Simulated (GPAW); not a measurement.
# BaO (Fm-3m): refractive index against wavelength

The refractive index of BaO (Fm-3m) below the direct gap (2.07 eV on the mesh) is read from one computed spectrum, n = √(Re ε).

The structure is cubic, space group Fm-3m (No. 225). Conventional cell: a = 5.500 Å, b = 5.500 Å, c = 5.500 Å, α = 90.00°, β = 90.00°, γ = 90.00°. Around Ba on site a lie 6 O at 2.75 Å. Around O on site b lie 6 Ba at 2.75 Å.

Method: GPAW 26.7.0, PBE, RPA, k-mesh 11×11×11, local fields up to 60 eV, Lorentzian half width 0.1 eV.

Launch of the response step: `OMP_NUM_THREADS=1 python df.py`. The run took 48 s, its band step included, on 1 thread of Arm Neoverse V2 (shared host).

```
wavelength (nm)  photon energy E (eV)       n
           3000                 0.413  2.0203
           2000                 0.620  2.0249
           1550                 0.800       ?
           1310                 0.946  2.0367
           1064                 1.165  2.0482
            850                 1.459  2.0700
```

In the single-oscillator model n² − 1 = E₀E_d/(E₀² − E²), so 1/(n² − 1) = E₀/E_d − E²/(E₀E_d) is linear in E².

Working, on the rows shown:

| x = E² (eV²) | y = 1/(n² − 1) |
| --- | --- |
| 0.170801 | 0.324505 |
| 0.384302 | 0.322558 |
| 0.895757 | 0.317647 |
| 1.35784 | 0.312977 |
| 2.12762 | 0.304423 |

Means: x̄ = 0.98727, ȳ = 0.31642. Σ(x − x̄)(y − ȳ) = -0.02537, Σ(x − x̄)² = 2.476. Slope = -0.02537 / 2.476 = -0.01025; intercept = ȳ − slope · x̄ = 0.32654. Turned back into n, the line misses the rows shown by at most 0.00088.

Predict the last column of the withheld row from the fit.

At x = 0.63984 the line gives y = 0.31998, that is 2.0311. The run gave 2.0307, so the interpolation is off by 0.00035, 0.7 % of the range in the table.

Refitted with all rows, the slope is -0.01026 and the intercept 0.32658. These give E₀ = √(intercept/−slope) = 5.64 eV and E_d = E₀/intercept = 17.3 eV; E₀ is 2.7 times the direct gap. The electronic limit at long wavelengths, without lattice vibrations, is n = √(1 + 1/intercept) = 2.015. The cell comes from an older database entry, whose edges can be off by a per cent or so. Excitons are left out; PBE gaps are as a rule too small. The values come from a sum over the points of one k-mesh and carry its error, which grows as the direct gap shrinks. This version of GPAW has incomplete matrix elements in the optical limit, which can lower ε − 1 by up to a tenth where first-row anions or d states rule. Spin-orbit coupling is left out.

[Logs are printed without paths, hosts, clocks, repeated set-up lines and the standing remarks that a program may print on its own settings, such as how far it seeks lower states.]
